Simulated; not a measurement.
# HfS2 (layers cut from the bulk crystal): band gap by G0W0 on PBE, part 2 of 2

Aim: the quasiparticle gap of HfS2 (layers cut from the bulk crystal), starting from PBE.

PBE, then G0W0 on it, plane waves, PAW. Known limits of the many-body steps: not at the basis limit; coarse mesh for a sheet; no spin-orbit coupling.

So far. Step 3 (Bands along the symmetry lines): The gap is indirect, with the least direct gap 0.86 eV higher.

## Step 4: The quasiparticle correction

Now the one-shot GW correction: screening in the RPA, then the self-energy of the levels asked for. This step takes PAW set soft_1 files.

This step: G0W0 on PBE, plane waves, PAW; PAW set soft_1.

The input, input.yaml:

```yaml
crystal:
  lattice:
    - [3.6160526248, 0.0, 0.0]
    - [-1.8080263124, 3.1315934345, 0.0]
    - [0.0, 0.0, 40.6]
  atoms:
    - { symbol: S, position: [0.3333333333, 0.6666666667, 0.3928857554] }
    - { symbol: Hf, position: [0.0, 0.0, 0.4287355543] }
    - { symbol: S, position: [0.6666666667, 0.3333333333, 0.4645152902] }
    - { symbol: S, position: [0.3333333333, 0.6666666667, 0.5354847098] }
    - { symbol: Hf, position: [0.0, 0.0, 0.5712644457] }
    - { symbol: S, position: [0.6666666667, 0.3333333333, 0.6071142446] }
  periodic: [true, true, false]
kpoints:
  mp_grid: { grid: [6, 6, 1] }
hamiltonian:
  xc: pbe
  pseudopotentials: { kind: paw, paw: { folder: soft_1 } }
scf:
  occupations: { method: fixed }
  convergence: { dr2_threshold: 1.0e-10 }
gw:
  n_empty_bands: 369
  ecut_chi: 50.0
  qp_bands: [v2, c2]
  qp_kpoints: band_edges
  screening: { model: contour_deformation }
```

The run is started by

```
dft run input.yaml --threads 4 --pin off --max-ram 17510MiB --backend cpu --events-out ev --progress --plain --runs-dir out
```

Numbers of over 12 decimals in the logs are rounded to 6 here.

Log:

```text
[...]
Crystal: 6 atoms, lattice volume = 459.755 Å³
Basis set: ecut = 420 eV, 8871 PW (Γ)
Bands: 46, of which v1, the nominal top of the filled ones, is band 38 counted from 1 (37 counted from 0)
Symmetry: 12 space group operations
[...]
k-points: 7 of 36
[...]
SCF iter   1: F=—  HF=-35063.761707 eV  |F-HF|=—  |Δ(HF+E_count)|=         —  Δρ=2.84e-2  dr2=5.95e0  ethr=3.10e-3  ⟨swp⟩=7.0  Hψ=1551  notcnv=0  defer=39
[...]
SCF iter  14: F=-35062.012522 eV  HF=-35062.012522 eV  |F-HF|=7.28e-11  |Δ(HF+E_count)|=  2.18e-10  Δρ=5.41e-8  dr2=1.82e-11  ethr=1.00e-12  ⟨swp⟩=23.0  Hψ=1868  notcnv=0
SCF 1 converged in 14 iterations: F = -35062.012522 eV  dr2 = 1.82e-11
[...]
G₀W₀ screening: q 1/7
[... further progress lines ...]
SCF converged after 14 iterations
Free energy (F): -35062.012522 eV
[...]
Internal energy: -35062.012522 eV  (E = F + TS)
E sigma→0 (E₀):  -35062.012522 eV
Fermi energy:    -6.319120 eV
[...]
--- Band table (eV; the first three rows and the last of 7) ---
  k-point 0: bands = [... 34 lower, -6.4041, -6.4041, -6.3191, -6.3191, -4.3095, -4.3095, -4.2824, -4.2824, ... 4 higher]
  k-point 1: bands = [... 34 lower, -7.0808, -7.0068, -6.8919, -6.5518, -4.4486, -4.4261, -3.5237, -3.5129, ... 4 higher]
  k-point 2: bands = [... 34 lower, -7.5054, -7.4727, -7.3358, -7.0441, -4.9874, -4.9195, -2.6238, -2.5716, ... 4 higher]
  k-point 6: bands = [... 34 lower, -8.3462, -8.1527, -8.1527, -8.0218, -3.5888, -3.4803, -2.8496, -2.8496, ... 4 higher]
--- G₀W₀: contour deformation, 7 samples at zero and on the imaginary axis and 1 off it, 36 q-points, 369 empty bands' worth ---
  eigenvalues of the whole cell's RPA ε∞ on this k-mesh (on a slab, of 1 + 4πα/V) = 1.2271, 4.1381, 4.1381; static W/v taken at q = 0 is 0.413544
  gw.qp_kpoints: band_edges: 4 of 7 stored k-points solved, in 1 pass; an edge of the gap read off the rows below is read off those points alone
    valence top: of the k-points left out ik 4 came nearest to being solved in a further pass, in band 38 (counted from 1, as in the quasiparticle table): it holds the edge there only if its correction is more favourable than any solved in that band by at least 0.577 eV; those differ by 0.120 eV
    conduction bottom: of the k-points left out ik 5 came nearest to being solved in a further pass, in band 39 (counted from 1, as in the quasiparticle table): it holds the edge there only if its correction is more favourable than any solved in that band by at least 0.886 eV; those differ by 0.141 eV
    ik  band        ε_KS         Σx   Σc(E_QP)       V_xc       Z   E_QP_lin       E_QP  E_QP is
     0    37     -6.3191   -18.6550     2.0290   -16.3851  0.7405    -6.5615    -6.5600  root
     0    38     -6.3191   -18.6550     2.0290   -16.3851  0.7405    -6.5615    -6.5600  root
     0    39     -4.3095   -10.7417    -4.3194   -15.8705  0.7431    -3.4774    -3.5001  root
     0    40     -4.3095   -10.7417    -4.3194   -15.8705  0.7431    -3.4774    -3.5001  root
     1    37     -6.8919   -18.1708     1.9742   -15.9265  0.7360    -7.1640    -7.1620  root
     1    38     -6.5518   -18.1257     2.1944   -15.6512  0.7324    -6.8340    -6.8318  root
     1    39     -4.4486   -10.4594    -4.0809   -15.2940  0.7449    -3.6759    -3.6949  root
     1    40     -4.4261   -10.4575    -4.1136   -15.3285  0.7436    -3.6492    -3.6687  root
     2    37     -7.3358   -18.4048     2.3248   -15.7401  0.7307    -7.6794    -7.6756  root
     2    38     -7.0441   -18.1674     2.3665   -15.4879  0.7257    -7.3602    -7.3572  root
     2    39     -4.9874   -10.0677    -3.7998   -14.5542  0.7489    -4.2867    -4.3006  root
     2    40     -4.9195   -10.2433    -3.7498   -14.6912  0.7477    -4.2068    -4.2213  root
     3    37     -7.3707   -18.1402     2.4948   -15.2915  0.7220    -7.7290    -7.7247  root
     3    38     -7.3349   -18.6629     2.4859   -15.8163  0.7306    -7.6999    -7.6956  root
     3    39     -5.1826   -10.2198    -3.6172   -14.5053  0.7489    -4.5017    -4.5143  root
     3    40     -5.1087   -10.3727    -3.5800   -14.6344  0.7478    -4.4137    -4.4270  root
```

Wall time 2.3 min (4 threads of Arm Neoverse V2, shared host); peak memory 2.9 GiB; 9 min of CPU time.

This step gave:

```yaml
bands_summed: 407
plane_waves_in_the_screening_matrix: 359
q_points_in_the_mesh: 36
g0w0_gap_on_the_mesh: 2.046 eV
k_of_the_valence_top: 0, 0, 0
k_of_the_conduction_bottom: 0, -0.5, 0
starting_gap_on_the_mesh: 1.136 eV
z_at_the_valence_top: 0.7405
z_at_the_conduction_bottom: 0.7489
least_direct_g0w0_gap_on_the_computed_points: 3.057 eV
```

The gap on the mesh goes from 1.14 eV to 2.05 eV, a correction of +0.91 eV. Between the two edge states, bare exchange in place of the xc potential would open the gap by 6.56 eV, and correlation takes back 5.65 eV.

Limits: finite bands, cutoff and mesh; coarse mesh for a sheet; no spin-orbit coupling. v1 is the top filled band, c1 the lowest empty one. Levels before and after the correction, in eV, zero at the valence-band top of each column:

|  | conduction bottom | valence top |
| --- | --- | --- |
| Kohn-Sham | 1.14 | 0.00 |
| G0W0 | 2.05 | 0.00 |

|  | level | occupation | energy (eV) |
| --- | --- | --- | --- |
| Kohn-Sham | Γ v2-v1 | 2 | 0.000 |
| Kohn-Sham | Γ c1-c2 | 0 | 2.010 |
| Kohn-Sham | (0 -0.5 0) v2 | 2 | -1.052 |
| Kohn-Sham | (0 -0.5 0) v1 | 2 | -1.016 |
| Kohn-Sham | (0 -0.5 0) c1 | 0 | 1.136 |
| Kohn-Sham | (0 -0.5 0) c2 | 0 | 1.210 |
| G0W0 | Γ v2-v1 | 2 | 0.000 |
| G0W0 | Γ c1-c2 | 0 | 3.060 |
| G0W0 | (0 -0.5 0) v2 | 2 | -1.165 |
| G0W0 | (0 -0.5 0) v1 | 2 | -1.136 |
| G0W0 | (0 -0.5 0) c1 | 0 | 2.046 |
| G0W0 | (0 -0.5 0) c2 | 0 | 2.133 |

The parts of the quasiparticle energy at the two band edges (eV; QP = start + Σx + Σc − Vxc):

| run | edge | start | Σx | Σc | Vxc | Z | QP |
| --- | --- | --- | --- | --- | --- | --- | --- |
| G0W0 | valence top | -6.32 | -18.66 | 2.03 | -16.39 | 0.74 | -6.56 |
| G0W0 | conduction bottom | -5.18 | -10.22 | -3.62 | -14.51 | 0.75 | -4.51 |

## Step 5: What spin-orbit coupling does to the gap

Spin-orbit coupling can split or shift the edges; a non-collinear run measures by how much.

This step: DFT, PBE with spin-orbit coupling, plane waves, PAW; PAW set soft_1.

Changes to input.yaml since step 4:

```diff
@@ -15,13 +15,21 @@
   mp_grid: { grid: [6, 6, 1] }
+  band_path:
+    path:
+      - [0.0, 0.0, 0.0]
+      - [0.5, 0.0, 0.0]
+      - [0.3333333333, 0.3333333333, 0.0]
+      - [0.25, 0.0, 0.0]
+    npoints: 1
 hamiltonian:
   xc: pbe
-  pseudopotentials: { kind: paw, paw: { folder: soft_1 } }
+  pseudopotentials: { kind: paw_fr, paw: { folder: soft_1 } }
 scf:
-  occupations: { method: fixed }
-  convergence: { dr2_threshold: 1.0e-10 }
-gw:
-  n_empty_bands: 369
-  ecut_chi: 50.0
-  qp_bands: [v2, c2]
-  qp_kpoints: band_edges
-  screening: { model: contour_deformation }
+  occupations: { method: fermi_dirac, width: 0.02 }
+  n_extra_bands: 12
+magnetization:
+  noncollinear: true
+  spin_orbit: true
+output:
+  eigenvalues: true
+  forces: true
+  stress: true
```

Log:

```text
[...]
non-collinear run that drives no moment, with spin-orbit: no starting moment large enough to seed its density (crystal.atoms[].spin), no starting occupations that ask for one, no magnetisation constraint and no magnetic field, so the semilocal B_xc is pinned to zero
Crystal: 6 atoms, lattice volume = 459.755 Å³
Basis set: ecut = 420 eV, 8871 PW (Γ), exchange–correlation on 50×50×576 points (8 copies of the dense FFT grid, shifted against one another)
Bands: 88, of which v1, the nominal top of the filled ones, is band 76 counted from 1 (75 counted from 0)
Symmetry: 12 space group operations + 12 with time reversal
[...]
k-points: 7 of 36
Projection manifold: j_resolved (fully-relativistic pseudo-atomic orbitals)
[...]
SCF iter   1: F=—  HF=-35101.047924 eV  |F-HF|=—  |Δ(HF+E_count)|=         —  Δρ=2.85e-2  dr2=5.94e0  dr2_m=0.00e0 (ungated)  ethr=3.10e-3  |M|=0.00e0 ∫|m|=0.00e0 μB  |m|>n=0.0e0 m-floor=0.0e0 τ_xc=0.0e0  β_m=0.30  ⟨swp⟩=11.6  Hψ=2090  notcnv=0
[...]
spin=Noncollinear: Resta preconditioning applied to the charge; magnetization (m_x, m_y, m_z) channels mix plain (no charge-response kernel on spin).
SCF iter   2: F=—  HF=-35099.689837 eV  |F-HF|=—  |Δ(HF+E_count)|=    1.36e0  Δρ=1.60e-2  dr2=1.51e0  dr2_m=0.00e0 (ungated)  ethr=3.10e-3  |M|=0.00e0 ∫|m|=0.00e0 μB  |m|>n=0.0e0 m-floor=0.0e0 τ_xc=0.0e0  β_m=0.44  ⟨swp⟩=4.9  Hψ=672  notcnv=0  defer=48
[...]
SCF iter  11: F=-35099.322167 eV  HF=-35099.322167 eV  |F-HF|=1.10e-8  |Δ(HF+E_count)|=   9.65e-9  Δρ=1.16e-6  dr2=1.30e-8  dr2_m=0.00e0 (ungated)  ethr=1.32e-10  |M|=0.00e0 ∫|m|=0.00e0 μB  |m|>n=0.0e0 m-floor=0.0e0 τ_xc=0.0e0  ⟨swp⟩=21.6  Hψ=2105  notcnv=0
SCF 1 converged in 11 iterations: F = -35099.322167 eV  dr2 = 1.30e-8
[...]
SCF converged after 11 iterations
Magnetization: |M| = 0.0000 μB,  M = (+0.0000, +0.0000, +0.0000) μB
Absolute magnetization: 0.0000 μB (∫|m|)
  site 0: m = (+0.0000, +0.0000, +0.0000) μB, |m| = 0.0000 μB  (R = 1.05 Å)
  site 1: m = (+0.0000, +0.0000, +0.0000) μB, |m| = 0.0000 μB  (R = 1.05 Å)
  site 2: m = (+0.0000, +0.0000, +0.0000) μB, |m| = 0.0000 μB  (R = 1.05 Å)
  site 3: m = (+0.0000, +0.0000, +0.0000) μB, |m| = 0.0000 μB  (R = 1.05 Å)
  site 4: m = (+0.0000, +0.0000, +0.0000) μB, |m| = 0.0000 μB  (R = 1.05 Å)
  site 5: m = (+0.0000, +0.0000, +0.0000) μB, |m| = 0.0000 μB  (R = 1.05 Å)
Free energy (F): -35099.322167 eV
[...]
Internal energy: -35099.322167 eV  (E = F + TS)
E sigma→0 (E₀):  -35099.322167 eV
Fermi energy:    -5.724759 eV
[...]
--- Forces (eV/Å), atoms counted from 1 ---
  atom   1  S      0.00000000    -0.00000000    -0.07070851
  atom   2  Hf    -0.00000000    -0.00000000    -0.07467825
  atom   3  S      0.00000000     0.00000000    -0.04366415
  atom   4  S     -0.00000000    -0.00000000     0.04366415
  atom   5  Hf     0.00000000     0.00000000     0.07467825
  atom   6  S      0.00000000     0.00000000     0.07070851
  max |Σ_I F_I| component: 0.00e0 eV/Å
--- 2D stress c σ (N/m, compression-positive) ---
        2.385231      -0.000000       0.000000
       -0.000000       2.385231       0.000000
        0.000000       0.000000       0.000000
  P = ½ c Tr σ = 2.3852 N/m
--- Band table (eV; the first three rows and the last of 7) ---
  k-point 0: bands = [... 72 lower, -6.3379, -6.3379, -6.2506, -6.2506, -4.3233, -4.3233, -4.3103, -4.3103, ... 8 higher]
  k-point 1: bands = [... 72 lower, -6.8906, -6.8906, -6.5417, -6.5417, -4.4458, -4.4458, -4.4242, -4.4242, ... 8 higher]
  k-point 2: bands = [... 72 lower, -7.3514, -7.3514, -7.0217, -7.0217, -4.9809, -4.9809, -4.9135, -4.9135, ... 8 higher]
  k-point 6: bands = [... 72 lower, -8.1477, -8.1477, -8.0009, -8.0009, -3.5915, -3.5915, -3.4886, -3.4886, ... 8 higher]
```

The job ended after 31 s (4 threads; peak memory 2.5 GiB).

This step gave:

* gap: 1.074 eV
* valence top at: Γ
* conduction bottom at: M
* least direct gap: 1.927 eV
* cell height: 40.6 Å
* thickness between outer atoms: 8.698 Å
* ionisation potential (top face): 6.251 eV
* electron affinity (top face): 5.177 eV

The gap stands −0.06 eV against PBE.

With spin-orbit coupling the PBE gap goes from 1.136 eV to 1.074 eV, a change of −0.063 eV, read at the same corners and edge points and on the mesh. Added to the G0W0 gap, 2.046 eV, it gives 1.983 eV.

## Step 6: Summary of results

| Quantity | Value |
| --- | --- |
| PBE gap | 1.14 eV, indirect |
| G0W0 gap on the mesh | 2.05 eV, from k = Γ to k = (0.000, -0.500, 0.000) |
| with the spin-orbit change | 1.98 eV |
| GW settings | 6×6×1 mesh, 369 empty bands, screening to 50 eV, PAW set soft_1 files |
| known limits | not at the basis limit; coarse mesh for a sheet |

In words: The correction moves the gap on the mesh from 1.14 eV to 2.05 eV (+0.91 eV): the valence edge shifts by −0.24 eV and the conduction edge by +0.67 eV on the run's own scale; in a sheet such absolute shifts are far from their band limit. Z is 0.74 and 0.75 at the edges, as usual for well-defined quasiparticles. The GW step took 2.3 min, about 22 times the 6.3 s of the PBE step. The run is at finite bands, cutoff and mesh; with a second rung (192 bands and 28 eV gave 2.03 eV, 407 bands and 50 eV 2.05 eV), a line in one over the bands estimates the limit at 2.06 eV on this mesh. The mesh in the plane is coarse for a sheet; gap and any exciton binding can still move on denser ones.

[Paths, hosts, dates, memory and timing lines, banners, echoed tables and standing remarks are left out of the program output.]

[Logs are printed without paths, hosts, clocks, repeated set-up lines and the standing remarks that a program may print on its own settings, such as how far it seeks lower states.]

[Runs of the session that timed out or met a known fault of the program may be left out.]

[Cells called generated may have been cut or substituted from an entry of the Crystallography Open Database or the Materials Project.]

[Hosts, paths, dates, database ids (printed as entryN), source tags and the programs' standing remarks are cut or masked in the printed files.]
